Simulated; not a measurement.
**Starting-point dependence of the GW gap of Zr3N4 (R-3m)**

Aim: G0W0 for Zr3N4 (R-3m) on several starting functionals, at one mesh, band count and screening cutoff.

Main program and level: unnamed code; G0W0 on several functionals, plane waves, PAW.

**1. Set-up**

The structure is trigonal, space group R-3m (No. 166). Conventional cell: a = 3.435 Å, b = 3.435 Å, c = 25.352 Å, α = 90.00°, β = 90.00°, γ = 120.00°. Zr has 7 N at 2.05 to 2.60 Å nearest. Nearest to Zr lie 6 N at 2.29 Å. Nearest to N lie 6 Zr at 2.29 to 2.60 Å. Nearest to N lie 4 Zr at 2.05 to 2.28 Å. Farther neighbours and most contacts between anions are not listed.

Structure file:

```xyz
7
Lattice="1.7177 0.9917 8.4507 -1.7177 0.9917 8.4507 0.0000 -1.9835 8.4507" Properties=species:S:1:pos:R:3 pbc="T T T"
Zr    0.0000    0.0000    5.6270
Zr    0.0000    0.0000   19.7251
Zr    0.0000    0.0000    0.0000
N     0.0000    0.0000   15.7634
N     0.0000    0.0000   22.0041
N     0.0000    0.0000    3.3480
N     0.0000    0.0000    9.5886
```

The cell and positions are those that the Materials Project relaxed with its own functionals (PBE, PBE+U or r2SCAN), kept fixed.

**2. G0W0 on LDA**

G0W0 replaces the xc potential by the self-energy, built once from these orbitals. Only a window of levels is corrected, while the sums run over the empty bands that the input names. This step takes PAW set soft_1 files.

This step: G0W0 on LDA, plane waves, PAW; PAW set soft_1.

The input, input.yaml:

```yaml
crystal:
  lattice:
    - [1.7177219876, 0.9917272519, 8.4506936434]
    - [-1.7177219876, 0.9917272519, 8.4506936434]
    - [0.0, -1.9834545038, 8.4506936434]
  atoms:
    - { symbol: Zr, position: [0.22195289, 0.22195289, 0.22195289] }
    - { symbol: Zr, position: [0.77804711, 0.77804711, 0.77804711] }
    - { symbol: Zr, position: [0.0, 0.0, 0.0] }
    - { symbol: "N", position: [0.62178125, 0.62178125, 0.62178125] }
    - { symbol: "N", position: [0.86793999, 0.86793999, 0.86793999] }
    - { symbol: "N", position: [0.13206001, 0.13206001, 0.13206001] }
    - { symbol: "N", position: [0.37821875, 0.37821875, 0.37821875] }
kpoints:
  mp_grid: { grid: [6, 6, 6] }
hamiltonian:
  xc: lda
  pseudopotentials: { kind: paw, paw: { folder: soft_1 }, xc_functional: pbe }
scf:
  occupations: { method: fixed }
gw:
  n_empty_bands: 317
  ecut_chi: 138
  qp_bands: [v2, c2]
  qp_kpoints: band_edges
  screening: { model: contour_deformation }
```

Launch:

```console
$ dft run input.yaml --threads 4 --pin off --max-ram 138240MiB --backend cuda --events-out ev --progress --plain --runs-dir out --devices 1 --max-vram 26GiB
```

Numbers of over 12 decimals in the logs are rounded to 6 here.

Log:

```text
GPUs: using 1 of 1 available (devices: 1).
Engine: dft, x86_64-unknown-linux-gnu
Pseudopotentials: kind: paw
Pseudopotential: Zr, paw, valence charge 12, recommended cutoff 420 eV (normal), soft_1/Zr.paw
Pseudopotential: N, paw, valence charge 5, recommended cutoff 420 eV (normal), soft_1/N.paw
Functional definition: SPW92
  exchange = slater_x
  correlation = pw_c
device memory: the entry about to start is reckoned to put 2.4 GiB on a device that reports 67.4 GiB free (of which the cap on the GPU budget leaves the run 26.0 GiB)
GPU FFT provider: cuFFT
GPU libraries: cuBLAS 13.8.2, cuFFT 12.4.0, cuSOLVER 12.3.4
Crystal: 7 atoms, lattice volume = 86.375 Å³
Basis set: ecut = 420 eV, 1709 PW (Γ)
Bands: 35, of which v1, the nominal top of the filled ones, is band 28 counted from 1 (27 counted from 0)
Symmetry: 12 space group operations
Space group: R-3m (ITA 166), of the structure as read, at distance tolerance 4.4e-5 Å
k-points: 32 of 216
Non-local potential: Zr, projectors of the file, l = 0: 3, l = 1: 2, l = 2: 2, l = 3: 1
Non-local potential: N, projectors of the file, l = 0: 2, l = 1: 2, l = 2: 1
PAW form: soft (Blöchl's): semilocal exchange-correlation on the pseudo side does not see the compensation charge
PAW frozen core: Zr, regenerated for the run's functional, and the local potential with it (the file was generated under x = pbe(κ = 0.804, μ = 0.219515), c = pbe(β = 0.066725))
PAW frozen core: N, regenerated for the run's functional, and the local potential with it (the file was generated under x = pbe(κ = 0.804, μ = 0.219515), c = pbe(β = 0.066725))
PAW one-centre angular grid: Zr, 590 points (default); XC on 64 Gauss nodes
PAW one-centre angular grid: N, 110 points (default); XC on 64 Gauss nodes
Initial density: superposition of atomic densities (chi_scale 0.1, normalization cell, long waves kept (reshape's long-wave potential 0.20 eV rms))
Initial wavefunctions: pseudopotential atomic-orbital guess
GPU buffer pool allocated for 216000 grid points (all kernels)
GPU transforms: local potential and band sums: pruned to the plane-wave sphere, on 60×60×60
Functional: x = slater, c = lda
SCF iter   1: F=—  HF=-13741.537940 eV  |F-HF|=—  |Δ(HF+E_count)|=         —  Δρ=8.41e-2  dr2=7.69e0  ethr=3.10e-3  ⟨swp⟩=4.5  Hψ=4230  notcnv=0  defer=115
preconditioner: auto → Resta (q_TF=auto, 2.538 Å⁻¹)  ε∞=3.9  [insulator: Δε(μ)=2.112 eV  Ē_g=16.676 eV  n_scr=30 (ndim 8)  ℏωp=28.3 eV  f_vac=0.000  ε∞_Penn≈3.9]
SCF iter   2: F=—  HF=-13739.861852 eV  |F-HF|=—  |Δ(HF+E_count)|=    1.68e0  Δρ=4.14e-2  dr2=9.35e-1  ethr=3.10e-3  ⟨swp⟩=2.6  Hψ=2072  notcnv=0  defer=120
SCF iter   3: F=—  HF=-13739.687475 eV  |F-HF|=—  |Δ(HF+E_count)|=   1.74e-1  Δρ=1.91e-2  dr2=2.39e-1  ethr=1.67e-3  ⟨swp⟩=2.5  Hψ=1820  notcnv=0  defer=151
SCF iter   4: F=—  HF=-13739.636611 eV  |F-HF|=—  |Δ(HF+E_count)|=   5.09e-2  Δρ=6.13e-3  dr2=3.24e-2  ethr=4.27e-4  ⟨swp⟩=2.0  Hψ=1150  notcnv=0  defer=160
SCF iter   5: F=—  HF=-13739.630032 eV  |F-HF|=—  |Δ(HF+E_count)|=   6.58e-3  Δρ=1.10e-3  dr2=1.19e-3  ethr=5.78e-5  ⟨swp⟩=2.2  Hψ=1573  notcnv=0  defer=160
SCF iter   6: F=—  HF=-13739.630035 eV  |F-HF|=—  |Δ(HF+E_count)|=   3.02e-6  Δρ=4.93e-4  dr2=2.63e-4  ethr=2.12e-6  ⟨swp⟩=2.2  Hψ=1704  notcnv=0  defer=160
SCF iter   7: F=—  HF=-13739.630006 eV  |F-HF|=—  |Δ(HF+E_count)|=   2.94e-5  Δρ=2.23e-4  dr2=5.21e-5  ethr=4.69e-7  ⟨swp⟩=2.0  Hψ=1598  notcnv=0  defer=82
SCF iter   8: F=—  HF=-13739.629998 eV  |F-HF|=—  |Δ(HF+E_count)|=   7.91e-6  Δρ=5.58e-5  dr2=3.09e-6  ethr=9.31e-8  ⟨swp⟩=2.0  Hψ=1417  notcnv=0  defer=37
SCF iter   9: F=-13739.629998 eV  HF=-13739.629998 eV  |F-HF|=3.64e-8  |Δ(HF+E_count)|=   3.22e-7  Δρ=9.76e-6  dr2=8.93e-8  ethr=1.79e-10  ⟨swp⟩=8.2  Hψ=4351  notcnv=0
SCF 1 converged in 9 iterations: F = -13739.629998 eV  dr2 = 8.93e-8
  greatest PAW one-centre occupation: 0.994 electrons in one spin orbital (limit 2), on the Zr atom at site 1 (counted from 0), in its partial waves of l = 0
device memory: the entry about to start is reckoned to put 2.6 GiB (of the 2.8 GiB reckoned in all, the device holds 0.1 GiB already) on a device that reports 68.7 GiB free (of which the cap on the GPU budget leaves the run 25.9 GiB)
NSCF: frozen V_eff on 32 k-points, pencils in batches of 32, up to order 140
the band table was solved once the SCF had ended and its energy, with any forces and stress, was formed, with the checks that follow a solve (4221 applications of the Hamiltonian). They found nothing against the state; the energy, forces and stress were not computed again (output.eigenvalues in the input reference)
device memory: the entry about to start is reckoned to put 5.8 GiB on a device that reports 67.9 GiB free (of which the cap on the GPU budget leaves the run 26.0 GiB)
NSCF: frozen V_eff on 32 k-points
G₀W₀ screening: q 1/32
[... further progress lines ...]
device memory: the entry about to start is reckoned to put 1.3 GiB on a device that reports 66.4 GiB free (of which the cap on the GPU budget leaves the run 26.0 GiB)
NSCF: frozen V_eff on 1 k-points
device memory: the entry about to start is reckoned to put 1.3 GiB on a device that reports 66.3 GiB free (of which the cap on the GPU budget leaves the run 26.0 GiB)
NSCF: frozen V_eff on 1 k-points
device memory: the entry about to start is reckoned to put 1.3 GiB on a device that reports 66.5 GiB free (of which the cap on the GPU budget leaves the run 26.0 GiB)
NSCF: frozen V_eff on 1 k-points
SCF converged after 9 iterations
Free energy (F): -13739.629998 eV
Harris-Foulkes:  -13739.629998 eV  (|F-HF|=3.64e-8)
Internal energy: -13739.629998 eV  (E = F + TS)
E sigma→0 (E₀):  -13739.629998 eV
Fermi energy:    13.959209 eV
--- Per-component energies (eV) ---
  E_band       = -177.327863
  E_kinetic    = 1461.915173
  E_local      = -2231.285468  (includes V_loc(G=0)·N_el)
  E_nonlocal   = 375.768957
  E_hartree    = 720.456947
  E_xc         = -699.172224
  E_vxc        = -851.233176  (∫ρ·V_xc dr)
  E_paw        = -9049.062228  (= ΣΔE_a)
  E_vpaw       = -373.410306  (= ΣTr[D̂ρ^β])
  E_aug_tail   = 0.003405  (compensation charges beyond the density's cutoff)
  E_ewald      = -4319.685935
  E_core_change = 1.431377  (= ΣΔE_core)
  E_smearing   = -0.000000  (= −TS)
  E_closure    = -0.000000  (closes the sum)
  Σ components = -13739.629998   (vs F -13739.629998, Δ=0.00e0)
--- Band table (eV; the first three rows and the last of 32) ---
  k-point 0: bands = [... 24 lower, 11.3026, 12.8179, 12.8179, 13.9592, 15.0583, 15.0583, 15.6978, 16.9020, ... 3 higher]
  k-point 1: bands = [... 24 lower, 11.4180, 12.2531, 12.3150, 13.3146, 15.2573, 15.8878, 16.2259, 16.6351, ... 3 higher]
  k-point 2: bands = [... 24 lower, 11.5955, 11.9728, 12.4941, 12.6522, 15.1182, 16.4002, 16.7800, 17.1070, ... 3 higher]
  k-point 31: bands = [... 24 lower, 12.3814, 12.8837, 12.8837, 13.2460, 15.3027, 15.3027, 15.9313, 16.2912, ... 3 higher]
--- G₀W₀: contour deformation, 7 samples at zero and on the imaginary axis and 1 off it, 216 q-points, 317 empty bands' worth ---
  eigenvalues of the whole cell's RPA ε∞ on this k-mesh (on a slab, of 1 + 4πα/V) = 9.5064, 11.7915, 11.7915; static W/v taken at q = 0 is 0.068665
  bands read: the sum over 345 bands ends inside a degenerate multiplet in 3 slots, whose members it reads at an even weight; the widest, k=0: bands 345 to 346 (counted from 1) at 1/2 each
  gw.qp_kpoints: band_edges: 24 of 32 stored k-points solved, in 1 pass; an edge of the gap read off the rows below is read off those points alone
    valence top: of the k-points left out ik 30 came nearest to being solved in a further pass, in band 28 (counted from 1, as in the quasiparticle table): it holds the edge there only if its correction is more favourable than any solved in that band by at least 1.062 eV; those differ by 0.108 eV
    conduction bottom: of the k-points left out ik 28 came nearest to being solved in a further pass, in band 29 (counted from 1, as in the quasiparticle table): it holds the edge there only if its correction is more favourable than any solved in that band by at least 0.502 eV; those differ by 0.141 eV
    ik  band        ε_KS         Σx   Σc(E_QP)       V_xc       Z   E_QP_lin       E_QP  E_QP is
     0    27     12.8179   -20.2233     2.4681   -17.7179  0.7442    12.7805    12.7806  root
     0    28     13.9592   -20.5533     2.2446   -18.3750  0.7469    14.0254    14.0255  root
     0    29     15.0583   -10.5862    -5.0823   -16.4555  0.7800    15.8557    15.8453  root
     0    30     15.0583   -10.5862    -5.0823   -16.4555  0.7800    15.8557    15.8453  root
     1    27     12.3150   -19.6887     2.3466   -17.3069  0.7452    12.2798    12.2799  root
     1    28     13.3146   -20.1639     2.3227   -17.8732  0.7456    13.3465    13.3465  root
     1    29     15.2573   -10.8074    -4.7739   -16.2875  0.7744    15.9715    15.9634  root
     1    30     15.8878   -11.4737    -5.0361   -17.2994  0.7657    16.6897    16.6775  root
     2    27     12.4941   -20.4062     2.6255   -17.7805  0.7406    12.4939    12.4939  root
     2    28     12.6522   -20.3436     2.6342   -17.6679  0.7430    12.6106    12.6107  root
     2    29     15.1182   -11.0248    -4.5799   -16.2862  0.7731    15.8069    15.7996  root
     2    30     16.4002   -11.2226    -5.5330   -17.6350  0.7686    17.2962    17.2797  root
     3    27     12.4775   -22.0566     3.0143   -19.0282  0.7444    12.4634    12.4634  root
     3    28     12.7776   -20.8794     2.7275   -18.1291  0.7440    12.7549    12.7549  root
     3    29     15.1915   -11.4314    -4.5893   -16.7255  0.7687    15.9045    15.8962  root
     3    30     16.9014   -11.4074    -5.9227   -18.2435  0.7561    17.8365    17.8150  root
     4    27     12.3544   -20.1554     2.6150   -17.5119  0.7393    12.3258    12.3258  root
     4    28     13.0528   -19.6266     2.1863   -17.4730  0.7464    13.0855    13.0855  root
     4    29     15.3574   -11.1884    -4.6349   -16.5210  0.7710    16.0630    16.0551  root
     4    30     16.0237   -11.6067    -5.1009   -17.5034  0.7615    16.8328    16.8195  root
     7    27     12.3497   -21.4323     2.9080   -18.5047  0.7428    12.3300    12.3300  root
     7    28     12.8985   -21.2459     2.7724   -18.4508  0.7453    12.8757    12.8758  root
     7    29     15.4240   -11.3067    -4.7757   -16.8167  0.7702    16.1676    16.1582  root
     7    30     16.2128   -11.4858    -4.9704   -17.2646  0.7713    17.0336    17.0212  root
[...]
29    27     12.7133   -19.6402     2.3492   -17.2827  0.7443    12.7050    12.7050  root
    29    28     13.1456   -20.0310     2.1986   -17.8737  0.7471    13.1869    13.1869  root
    29    29     15.5204   -11.4396    -4.6891   -16.8416  0.7669    16.2422    16.2332  root
    29    30     15.9666   -10.8597    -5.3870   -17.0635  0.7689    16.7975    16.7835  root
    31    27     12.8837   -20.4588     2.5417   -17.8749  0.7436    12.8415    12.8416  root
    31    28     13.2460   -20.3373     2.3523   -18.0095  0.7440    13.2705    13.2706  root
    31    29     15.3027   -10.7932    -5.2074   -16.8051  0.7743    16.1191    16.1070  root
    31    30     15.3027   -10.7932    -5.2074   -16.8051  0.7743    16.1191    16.1070  root
```

It took 1.7 min on 1 × NVIDIA H100 80GB HBM3 (shared by 3 runs) with 4 threads of AMD EPYC 7R13 (Zen 3), shared host; peak memory 2 GiB.

Reading the cycles: dr2 is the Hartree energy of the density residual (eV), the measure of convergence; HF is the Harris–Foulkes estimate of the energy, which meets the free energy F at convergence.

Numbers from this step:

```
bands summed                                 : 345
RPA ε∞ on this mesh (eigenvalues)            : 9.506, 11.79, 11.79
plane waves in the screening matrix          : 329
q-points in the mesh                         : 216
G0W0 gap on the mesh                         : 1.635 eV
k of the valence top                         : 0, 0, 0
k of the conduction bottom                   : 0, -0.5, -0.5
starting gap on the mesh                     : 1.038 eV
Z at the valence top                         : 0.7469
Z at the conduction bottom                   : 0.7733
least direct G0W0 gap on the computed points : 1.820 eV
```

The gap on the mesh goes from 1.04 eV to 1.64 eV, a correction of +0.60 eV. Between the two edge states, bare exchange in place of the xc potential would open the gap by 7.33 eV, and correlation takes back 6.73 eV.

(Continued in part 2 of 2.)

[Paths, hosts, dates, memory and timing lines, banners, echoed tables and standing remarks are left out of the program output.]

[Logs are printed without paths, hosts, clocks, repeated set-up lines and the standing remarks that a program may print on its own settings, such as how far it seeks lower states.]

[Runs of the session that timed out or met a known fault of the program may be left out.]

[Cells called generated may have been cut or substituted from an entry of the Crystallography Open Database or the Materials Project.]

[Hosts, paths, dates, database ids (printed as entryN), source tags and the programs' standing remarks are cut or masked in the printed files.]
